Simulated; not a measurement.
## Sr_Cd (0) in a 40-atom cell of SrCd2P2 (P-3m1)

One charge state (0) of a antisite in SrCd2P2 (P-3m1), run in a cell of 40 host atoms with 1 Cd taken out and 1 Sr put in.

Program: an electronic-structure code. Level of theory: plane-wave PAW DFT, PBEsol; relaxation and single points of a defect supercell. Results are calculated unless marked as measured.

## Step 1: Starting point

The cell holds 40 atoms: 9 Sr, 15 Cd and 16 P. Cell: a = 8.618 Å, b = 8.618 Å, c = 14.368 Å, α = 90.0°, β = 90.0°, γ = 120.0°. It derives from SrCd2P2 (space group P-3m1). Nearest the centre at fractional (0.333, 0.667, 0.682): Sr18 at 0.00 Å, P10 at 2.62 Å, P40 at 2.62 Å, P20 at 2.62 Å, P19 at 2.75 Å, Cd7 at 3.16 Å, Cd37 at 3.16 Å, Cd17 at 3.16 Å.

Structure file:

```xyz
40
Lattice="8.6185 0.0000 0.0000 -4.3092 7.4638 0.0000 0.0000 0.0000 14.3685" Properties=species:S:1:pos:R:3 pbc="T T T"
Sr    0.0000    0.0000    0.0000
Cd    0.0000    2.4879    4.5631
Cd    2.1546    1.2440    2.6212
P     2.1546    1.2440    5.3699
P     0.0000    2.4879    1.8143
Sr    0.0000    0.0000    7.1842
Cd    0.0000    2.4879   11.7473
Cd    2.1546    1.2440    9.8054
P     2.1546    1.2440   12.5542
P     0.0000    2.4879    8.9986
Sr   -2.1546    3.7319    0.0000
Cd   -2.1546    6.2199    4.5631
Cd    0.0000    4.9759    2.6212
P     0.0000    4.9759    5.3699
P    -2.1546    6.2199    1.8143
Sr   -2.1546    3.7319    7.1842
Cd   -2.1546    6.2199   11.7473
Sr    0.0000    4.9759    9.8054
P     0.0000    4.9759   12.5542
P    -2.1546    6.2199    8.9986
Sr    4.3092    0.0000    0.0000
Cd    4.3092    2.4879    4.5631
Cd    6.4639    1.2440    2.6212
P     6.4639    1.2440    5.3699
P     4.3092    2.4879    1.8143
Sr    4.3092    0.0000    7.1842
Cd    4.3092    2.4879   11.7473
Cd    6.4639    1.2440    9.8054
P     6.4639    1.2440   12.5542
P     4.3092    2.4879    8.9986
Sr    2.1546    3.7319    0.0000
Cd    2.1546    6.2199    4.5631
Cd    4.3092    4.9759    2.6212
P     4.3092    4.9759    5.3699
P     2.1546    6.2199    1.8143
Sr    2.1546    3.7319    7.1842
Cd    2.1546    6.2199   11.7473
Cd    4.3092    4.9759    9.8054
P     4.3092    4.9759   12.5542
P     2.1546    6.2199    8.9986
```

Known beforehand: the electronic dielectric constant, (12.07, 12.07, 10.95), and the static one, (18.72, 18.72, 23.61), computed on the host (DFPT, PBEsol).

The cell's shortest repeat is 8.6 Å.

## Step 2: Relaxation, PBEsol

Random displacements of about 0.05 Å break the site symmetry at the start, so that the relaxation can reach a distorted minimum if there is one. Forces are taken at one point at (¼, ¼, ¼).

The input, q0.relax/input.yaml:

```yaml
crystal:
  lattice:
    - [4.30924415, 0.0, 0.0]
    - [-2.15462207, 3.7319149, 0.0]
    - [0.0, 0.0, 7.18424643]
  atoms:
    - { symbol: Sr, position: [0.0, 0.0, 0.0] }
    - { symbol: Cd, position: [0.33333333, 0.66666667, 0.63515045] }
    - { symbol: Cd, position: [0.66666667, 0.33333333, 0.36484955] }
    - { symbol: P, position: [0.66666667, 0.33333333, 0.74745951] }
    - { symbol: P, position: [0.33333333, 0.66666667, 0.25254049] }
  supercell: [2, 2, 2]
  defects: [{ substitution: { at: 17, symbol: Sr } }]
basis:
  ecutwfc: 420
  xc_grid: 2
hamiltonian:
  xc: pbesol
kpoints:
  mp_grid: { grid: [1, 1, 1], shift: [0.25, 0.25, 0.25] }
scf:
  occupations: { method: fixed }
  max_iter: 60
output:
  forces: true
  charged_corrections:
    epsilon: [12.07, 12.07, 10.95]
    static_epsilon: [18.72, 18.72, 23.61]
relax:
  f_tol: 0.01
  max_steps: 80
  random_displacement: { amplitude: 0.05, seed: 9793 }
checkpoint:
  write: "../q0.relax.run"
  compress: false
  write_wavefunctions: true
  write_every: 100000
```

Started as:

```console
$ dft run input.yaml --threads 4 --pin off --max-ram 6594MiB --backend cpu --events-out ev --progress --plain --runs-dir out
```

Numbers of over 12 decimals in the logs are rounded to 6 here.

What it wrote:

```text
[... repeated set-up lines and file paths are left out, and long positions are rounded to six places ...]
Engine: dft, x86_64-unknown-linux-gnu
Pseudopotentials: kind: paw
Pseudopotential: Sr, paw, valence charge 10, recommended cutoff 420 eV (normal), Sr.paw
Pseudopotential: Cd, paw, valence charge 20, recommended cutoff 420 eV (normal), Cd.paw
Pseudopotential: P, paw, valence charge 5, recommended cutoff 420 eV (normal), P.paw
Functional definition: PBEsol
  exchange = pbesol_x
  correlation = pbesol_c
Crystal: 40 atoms, lattice volume = 924.281 Å³
Basis set: ecut = 420 eV, 18007 PW (Γ), exchange–correlation on 120×120×200 points (8 copies of the dense FFT grid, shifted against one another)
Bands: 282, of which v1, the nominal top of the filled ones, is band 235 counted from 1 (234 counted from 0)
Symmetry: 1 space group operations
k-points: 1
Non-local potential: Sr, projectors of the file, l = 0: 3, l = 1: 2, l = 2: 2
Non-local potential: Cd, projectors of the file, l = 0: 3, l = 1: 2, l = 2: 2, l = 3: 1
Non-local potential: P, projectors of the file, l = 0: 2, l = 1: 2, l = 2: 2
PAW form: soft (Blöchl's): semilocal exchange-correlation on the pseudo side does not see the compensation charge
PAW frozen core: Sr, regenerated for the run's functional, and the local potential with it (the file was generated under x = pbe(κ = 0.804, μ = 0.219515), c = pbe(β = 0.066725))
PAW frozen core: Cd, regenerated for the run's functional, and the local potential with it (the file was generated under x = pbe(κ = 0.804, μ = 0.219515), c = pbe(β = 0.066725))
PAW frozen core: P, regenerated for the run's functional, and the local potential with it (the file was generated under x = pbe(κ = 0.804, μ = 0.219515), c = pbe(β = 0.066725))
PAW one-centre angular grid: Sr, 110 points (default); XC on 64 Gauss nodes
PAW one-centre angular grid: Cd, 590 points (default); XC on 64 Gauss nodes
PAW one-centre angular grid: P, 110 points (default); XC on 64 Gauss nodes
Initial density: superposition of atomic densities (neutral atoms: chi_scale 0, normalization atom), corrected by the library's trained network
Initial wavefunctions: pseudopotential atomic-orbital guess
Functional: x = pbesol(κ = 0.804, μ = 0.123457), c = pbesol(β = 0.046)
SCF iter   1: F=—  HF=-166059.374860 eV  |F-HF|=—  |Δ(HF+E_count)|=         —  Δρ=7.40e-3  dr2=8.92e-1  ethr=1.77e-3  ⟨swp⟩=7.0  Hψ=973  notcnv=0  defer=44
preconditioner: auto → Resta (q_TF=auto, 2.437 Å⁻¹)  ε∞=4.7  [insulator: Δε(μ)=2.168 eV  Ē_g=11.613 eV  n_scr=244 (ndim 8)  ℏωp=22.3 eV  f_vac=0.019  ε∞_Penn≈4.7]
SCF iter   2: F=—  HF=-166059.161989 eV  |F-HF|=—  |Δ(HF+E_count)|=   2.13e-1  Δρ=3.22e-3  dr2=1.56e-1  ethr=1.90e-4  ⟨swp⟩=3.0  Hψ=366  notcnv=0  defer=45
SCF iter   3: F=—  HF=-166059.123139 eV  |F-HF|=—  |Δ(HF+E_count)|=   3.88e-2  Δρ=7.97e-4  dr2=9.83e-3  ethr=3.32e-5  ⟨swp⟩=4.0  Hψ=399  notcnv=0  defer=45
SCF iter   4: F=—  HF=-166059.123193 eV  |F-HF|=—  |Δ(HF+E_count)|=   5.35e-5  Δρ=2.82e-4  dr2=3.74e-3  ethr=2.09e-6  ⟨swp⟩=4.0  Hψ=408  notcnv=0  defer=45
SCF iter   5: F=—  HF=-166059.123066 eV  |F-HF|=—  |Δ(HF+E_count)|=   1.27e-4  Δρ=1.11e-4  dr2=2.30e-4  ethr=7.96e-7  ⟨swp⟩=3.0  Hψ=290  notcnv=0  defer=45
SCF iter   6: F=—  HF=-166059.121366 eV  |F-HF|=—  |Δ(HF+E_count)|=   1.70e-3  Δρ=4.34e-5  dr2=2.30e-5  ethr=4.89e-8  ⟨swp⟩=2.0  Hψ=435  notcnv=0  defer=45
SCF iter   7: F=—  HF=-166059.121371 eV  |F-HF|=—  |Δ(HF+E_count)|=   4.69e-6  Δρ=1.51e-5  dr2=3.14e-6  ethr=4.90e-9  ⟨swp⟩=3.0  Hψ=478  notcnv=0  defer=45
SCF iter   8: F=-166059.121372 eV  HF=-166059.121372 eV  |F-HF|=9.72e-8  |Δ(HF+E_count)|=   7.52e-7  Δρ=4.96e-6  dr2=3.10e-7  ethr=5.32e-10  ⟨swp⟩=5.0  Hψ=886  notcnv=0
SCF 1 converged in 8 iterations: F = -166059.121372 eV  dr2 = 3.10e-7
  greatest PAW one-centre occupation: 1.000 electrons in one spin orbital (limit 2), on the Cd atom at site 16 (counted from 0), in its partial waves of l = 0
relax step   1: F+E_penalty+E_count = -166059.12137198 eV  Δ(F+E_penalty+E_count) = +0.000e0 eV  max|allowed force component| = 1.904e0 eV/Å  Δτ_max = 0.0000 Å  (8 SCF iters, dr2 threshold 2.50e-6 eV, accepted)
[... the SCF cycles and remarks between the steps are left out from here to the last step ...]
relax step   2: F+E_penalty+E_count = -166059.85696595 eV  Δ(F+E_penalty+E_count) = -7.356e-1 eV  max|allowed force component| = 7.680e-1 eV/Å  Δτ_max = 0.1996 Å  (5 SCF iters, dr2 threshold 1.00e-4 eV, accepted)
relax step   3: F+E_penalty+E_count = -166059.83018332 eV  Δ(F+E_penalty+E_count) = +2.678e-2 eV  max|allowed force component| = 5.153e-1 eV/Å  Δτ_max = 0.1401 Å  (6 SCF iters, dr2 threshold 3.69e-5 eV, rejected (line search))
relax step   4: F+E_penalty+E_count = -166059.95276313 eV  Δ(F+E_penalty+E_count) = -9.580e-2 eV  max|allowed force component| = 3.102e-2 eV/Å  Δτ_max = 0.0667 Å  (8 SCF iters, accepted)
relax step   5: F+E_penalty+E_count = -166059.95395864 eV  Δ(F+E_penalty+E_count) = -1.196e-3 eV  max|allowed force component| = 2.029e-2 eV/Å  Δτ_max = 0.0074 Å  (6 SCF iters, accepted)
relax step   6: F+E_penalty+E_count = -166059.95207980 eV  Δ(F+E_penalty+E_count) = +1.879e-3 eV  max|allowed force component| = 4.223e-2 eV/Å  Δτ_max = 0.0134 Å  (6 SCF iters, rejected (line search))
SCF iter   1: F=—  HF=-166059.956379 eV  |F-HF|=—  |Δ(HF+E_count)|=         —  Δρ=4.18e-4  dr2=1.98e-3  ethr=4.26e-6  ⟨swp⟩=7.0  Hψ=612  notcnv=0  defer=45
SCF iter   2: F=—  HF=-166059.955999 eV  |F-HF|=—  |Δ(HF+E_count)|=   3.80e-4  Δρ=2.29e-4  dr2=5.51e-4  ethr=4.22e-7  ⟨swp⟩=2.0  Hψ=333  notcnv=0  defer=45
SCF iter   3: F=—  HF=-166059.955917 eV  |F-HF|=—  |Δ(HF+E_count)|=   8.11e-5  Δρ=3.48e-5  dr2=1.35e-5  ethr=1.17e-7  ⟨swp⟩=2.0  Hψ=382  notcnv=0  defer=45
SCF iter   4: F=—  HF=-166059.954211 eV  |F-HF|=—  |Δ(HF+E_count)|=   1.71e-3  Δρ=1.20e-5  dr2=2.05e-6  ethr=2.88e-9  ⟨swp⟩=3.0  Hψ=426  notcnv=0  defer=45
SCF iter   5: F=—  HF=-166059.954211 eV  |F-HF|=—  |Δ(HF+E_count)|=   1.48e-7  Δρ=4.36e-6  dr2=3.69e-7  ethr=4.36e-10  ⟨swp⟩=2.0  Hψ=462  notcnv=0  defer=45
SCF iter   6: F=-166059.954211 eV  HF=-166059.954211 eV  |F-HF|=5.29e-8  |Δ(HF+E_count)|=   9.20e-9  Δρ=1.49e-6  dr2=7.40e-8  ethr=2.13e-11  ⟨swp⟩=5.0  Hψ=903  notcnv=0
SCF 7 converged in 6 iterations: F = -166059.954211 eV  dr2 = 7.40e-8
relax step   7: F+E_penalty+E_count = -166059.95421107 eV  Δ(F+E_penalty+E_count) = -2.524e-4 eV  max|allowed force component| = 6.646e-3 eV/Å  Δτ_max = 0.0038 Å  (6 SCF iters, accepted)
NSCF: frozen V_eff on 1 k-points
the band table was solved once a step of the walk had ended and its energy, with any forces and stress, was formed, with the checks that follow a solve (1193 applications of the Hamiltonian). They found nothing against the state; [...]
SCF converged after 6 iterations
Free energy (F): -166059.954211 eV
Harris-Foulkes:  -166059.954211 eV  (|F-HF|=5.29e-8)
Internal energy: -166059.954211 eV  (E = F + TS)
E sigma→0 (E₀):  -166059.954211 eV
Fermi energy:    9.321664 eV
--- Per-component energies (eV) ---
  E_band       = -7539.481490
  E_kinetic    = 10913.281199
  E_local      = -67837.097142  (includes V_loc(G=0)·N_el)
  E_nonlocal   = 2913.460799
  E_hartree    = 30401.015043
  E_xc         = -5171.488088
  E_vxc        = -5765.450170  (∫ρ·V_xc dr)
  E_paw        = -92859.355141  (= ΣΔE_a)
  E_vpaw       = -8565.707002  (= ΣTr[D̂ρ^β])
  E_aug_tail   = 0.000216  (compensation charges beyond the density's cutoff)
  E_ewald      = -44426.847156
  E_core_change = 7.076059  (= ΣΔE_core)
  E_smearing   = -0.000000  (= −TS)
  E_closure    = 0.000000  (closes the sum)
  Σ components = -166059.954211   (vs F -166059.954211, Δ=0.00e0)
--- Forces (eV/Å), atoms counted from 1 ---
  atom   1  Sr    -0.00034025    -0.00162515    -0.00013007
  atom   2  Cd    -0.00026870     0.00292365     0.00133593
  atom   3  Cd    -0.00071018     0.00033657     0.00120017
  atom   4  P     -0.00127632    -0.00020370    -0.00161381
  atom   5  P     -0.00195009     0.00187470    -0.00028649
  atom   6  Sr    -0.00101459     0.00109619    -0.00301694
  atom   7  Cd    -0.00181818     0.00051263     0.00041783
  atom   8  Cd    -0.00227753     0.00049427     0.00054717
  atom   9  P      0.00036162    -0.00209311    -0.00066352
  atom  10  P      0.00131493     0.00163468     0.00030200
  atom  11  Sr     0.00231654     0.00006133     0.00164021
  atom  12  Cd    -0.00024935    -0.00029115    -0.00154668
  atom  13  Cd     0.00053217    -0.00003919     0.00044050
  atom  14  P      0.00062261     0.00031424    -0.00346585
  atom  15  P     -0.00012725     0.00004161     0.00110119
  atom  16  Sr     0.00080100    -0.00222792     0.00200742
  atom  17  Cd     0.00052556     0.00065724     0.00226076
  atom  18  Sr    -0.00134981    -0.00050173     0.00293643
  atom  19  P     -0.00065642     0.00068599    -0.00664478
  atom  20  P      0.00328450    -0.00143237     0.00005278
  atom  21  Sr     0.00081160     0.00192347     0.00047296
  atom  22  Cd     0.00072869    -0.00153372    -0.00035193
  atom  23  Cd     0.00255207    -0.00096271     0.00173714
  atom  24  P     -0.00007084     0.00194243    -0.00203588
  atom  25  P     -0.00147495     0.00064750    -0.00178160
  atom  26  Sr    -0.00134803    -0.00309579     0.00280151
  atom  27  Cd     0.00043273     0.00020073    -0.00428495
  atom  28  Cd     0.00163456    -0.00044447    -0.00081496
  atom  29  P      0.00055097    -0.00105173     0.00028464
  atom  30  P     -0.00011281     0.00096719    -0.00010602
  atom  31  Sr    -0.00068445    -0.00026405     0.00231716
  atom  32  Cd    -0.00123767    -0.00069437     0.00076087
  atom  33  Cd    -0.00025738    -0.00073585     0.00125481
  atom  34  P      0.00138050     0.00212441    -0.00081166
  atom  35  P     -0.00176993     0.00004414    -0.00003490
  atom  36  Sr     0.00016591    -0.00104435     0.00292342
  atom  37  Cd     0.00019297    -0.00049288     0.00207149
  atom  38  Cd     0.00251975     0.00186764     0.00147635
  atom  39  P      0.00107582     0.00084271    -0.00210577
  atom  40  P     -0.00276062    -0.00245278    -0.00059082
  max |Σ_I F_I| component: 5.61e-5 eV/Å
--- Band table (eV) ---
  k-point 0: bands = ["-92.6809", "-92.6540", "-92.6466", "-92.6185", [... 274 left out ...] "14.3821", "14.3995", "14.5150", "14.5653"]
--- Relaxed structure (7 steps of the walk, 5 accepted, 0 SCFs on fresh bases) ---
  F+E_penalty+E_count = -166059.95421107 eV   max|allowed force component| = 6.646e-3 eV/Å
  atoms:
    - { symbol: Sr, position: [-0.000214, -0.000380, 0.002322] }
    - { symbol: Cd, position: [0.166928, 0.334633, 0.318927] }
    - { symbol: Cd, position: [0.332892, 0.164183, 0.180740] }
    - { symbol: P, position: [0.335372, 0.165814, 0.369916] }
    - { symbol: P, position: [0.165199, 0.333615, 0.129116] }
    - { symbol: Sr, position: [-0.002152, 0.001369, 0.498053] }
    - { symbol: Cd, position: [0.165385, 0.327675, 0.820919] }
    - { symbol: Cd, position: [0.335021, 0.166814, 0.680624] }
    - { symbol: P, position: [0.337876, 0.168062, 0.874181] }
    - { symbol: P, position: [0.161927, 0.319661, 0.622505] }
    - { symbol: Sr, position: [-0.000945, 0.498258, 0.001986] }
    - { symbol: Cd, position: [0.166264, 0.833932, 0.318964] }
    - { symbol: Cd, position: [0.332884, 0.665201, 0.181471] }
    - { symbol: P, position: [0.334788, 0.665960, 0.372358] }
    - { symbol: P, position: [0.164499, 0.832836, 0.128486] }
    - { symbol: Sr, position: [-0.004652, 0.497985, 0.496774] }
    - { symbol: Cd, position: [0.159878, 0.840787, 0.823104] }
    - { symbol: Sr, position: [0.327664, 0.671689, 0.688217] }
    - { symbol: P, position: [0.333817, 0.664841, 0.881811] }
    - { symbol: P, position: [0.153710, 0.845079, 0.623348] }
    - { symbol: Sr, position: [0.500564, -0.000659, 0.002067] }
    - { symbol: Cd, position: [0.666300, 0.334255, 0.316777] }
    - { symbol: Cd, position: [0.833414, 0.164963, 0.180890] }
    - { symbol: P, position: [0.834348, 0.166765, 0.370077] }
    - { symbol: P, position: [0.664705, 0.332868, 0.127539] }
    - { symbol: Sr, position: [0.502545, 0.004895, 0.496496] }
    - { symbol: Cd, position: [0.667767, 0.332977, 0.818864] }
    - { symbol: Cd, position: [0.834736, 0.162867, 0.680304] }
    - { symbol: P, position: [0.835087, 0.165006, 0.873125] }
    - { symbol: P, position: [0.666292, 0.331792, 0.628664] }
    - { symbol: Sr, position: [0.500273, 0.499146, 0.002910] }
    - { symbol: Cd, position: [0.666109, 0.834108, 0.319037] }
    - { symbol: Cd, position: [0.833310, 0.664737, 0.180864] }
    - { symbol: P, position: [0.834205, 0.664994, 0.369954] }
    - { symbol: P, position: [0.664769, 0.833279, 0.129199] }
    - { symbol: Sr, position: [0.502344, 0.496348, 0.496675] }
    - { symbol: Cd, position: [0.672000, 0.834712, 0.821062] }
    - { symbol: Cd, position: [0.831557, 0.662930, 0.680535] }
    - { symbol: P, position: [0.832516, 0.663074, 0.873980] }
    - { symbol: P, position: [0.678544, 0.835726, 0.622336] }
```

Elapsed: 41 s, on 4 threads of Intel Xeon Platinum 8488C (Sapphire Rapids), shared host; peak memory 1.8 GiB.

Relaxation path:

| step | energy less that of the first step (eV) | largest force component (eV/Å) |
| --- | --- | --- |
| 1 | 0.0000 | 1.9042 |
| 2 | -0.7356 | 0.7680 |
| 3 | -0.7088 | 0.5153 |
| 4 | -0.8314 | 0.0310 |
| 5 | -0.8326 | 0.0203 |
| 6 | -0.8307 | 0.0422 |
| 7 | -0.8328 | 0.0066 |

Relaxation steps 3, 6 were tried and not accepted.

The atoms that moved most (Å, from the sites as typed, ahead of the random displacement, the mean shift of all atoms taken out):

| atom | dx | dy | dz | length |
| --- | --- | --- | --- | --- |
| P20 | -0.161 | 0.091 | -0.044 | 0.190 |
| Cd17 | -0.090 | 0.059 | 0.078 | 0.132 |
| P19 | 0.013 | -0.010 | 0.114 | 0.115 |
| P10 | 0.019 | -0.099 | -0.056 | 0.115 |
| Sr18 | -0.070 | 0.041 | 0.081 | 0.115 |
| P40 | 0.093 | 0.021 | -0.058 | 0.112 |
| Sr36 | 0.037 | -0.024 | -0.050 | 0.066 |
| Sr26 | 0.002 | 0.040 | -0.052 | 0.066 |

The relaxed structure:

```xyz
40
Lattice="8.6185 0.0000 0.0000 -4.3092 7.4638 0.0000 0.0000 0.0000 14.3685" Properties=species:S:1:pos:R:3 pbc="T T T"
Sr   -0.0002   -0.0028    0.0334
Cd   -0.0033    2.4976    4.5825
Cd    2.1615    1.2254    2.5970
P     2.1759    1.2376    5.3151
P    -0.0139    2.4900    1.8552
Sr   -0.0244    0.0102    7.1563
Cd    0.0133    2.4457   11.7954
Cd    2.1685    1.2451    9.7795
P     2.1878    1.2544   12.5607
P     0.0181    2.3859    8.9445
Sr   -2.1553    3.7189    0.0285
Cd   -2.1607    6.2243    4.5830
Cd    0.0024    4.9650    2.6075
P     0.0156    4.9706    5.3502
P    -2.1712    6.2161    1.8461
Sr   -2.1860    3.7169    7.1379
Cd   -2.2452    6.2755   11.8268
Sr   -0.0705    5.0134    9.8886
P     0.0120    4.9623   12.6703
P    -2.3169    6.3075    8.9566
Sr    4.3169   -0.0049    0.0297
Cd    4.3021    2.4948    4.5516
Cd    6.4719    1.2313    2.5991
P     6.4722    1.2447    5.3174
P     4.2943    2.4845    1.8325
Sr    4.3101    0.0365    7.1339
Cd    4.3203    2.4853   11.7658
Cd    6.4923    1.2156    9.7749
P     6.4861    1.2316   12.5455
P     4.3127    2.4764    9.0330
Sr    2.1607    3.7255    0.0418
Cd    2.1465    6.2256    4.5841
Cd    4.3174    4.9615    2.5987
P     4.3240    4.9634    5.3157
P     2.1385    6.2195    1.8564
Sr    2.1906    3.7047    7.1365
Cd    2.1946    6.2302   11.7974
Cd    4.3100    4.9480    9.7783
P     4.3177    4.9491   12.5578
P     2.2467    6.2377    8.9420
```

The largest force component ends at 0.0066 eV/Å, within the tolerance of 0.01 eV/Å. The energy fell by 0.83 eV, counted from the randomly displaced start.

Neighbours of Sr18 at the end:

| atom | distance (Å) |
| --- | --- |
| P20 | 2.755 |
| P19 | 2.783 |
| P40 | 2.786 |
| P10 | 2.793 |
| Cd17 | 3.175 |
| Cd7 | 3.199 |
| Cd37 | 3.202 |
| Sr16 | 3.704 |
| Sr26 | 3.712 |

(Continued in part 2 of 2.)

[Logs are printed without paths, hosts, clocks, repeated set-up lines and the standing remarks that a program may print on its own settings, such as how far it seeks lower states.]

[Hosts, paths, dates, database ids (printed as entryN), source tags and the programs' standing remarks are cut or masked in the printed files.]

[A defect's name tells the site on which it was built; relaxed atoms can leave that site.]

[For some hosts the program warned that the k-mesh of the response run may be too coarse for force constants and the static dielectric constant; such warnings are not shown here.]
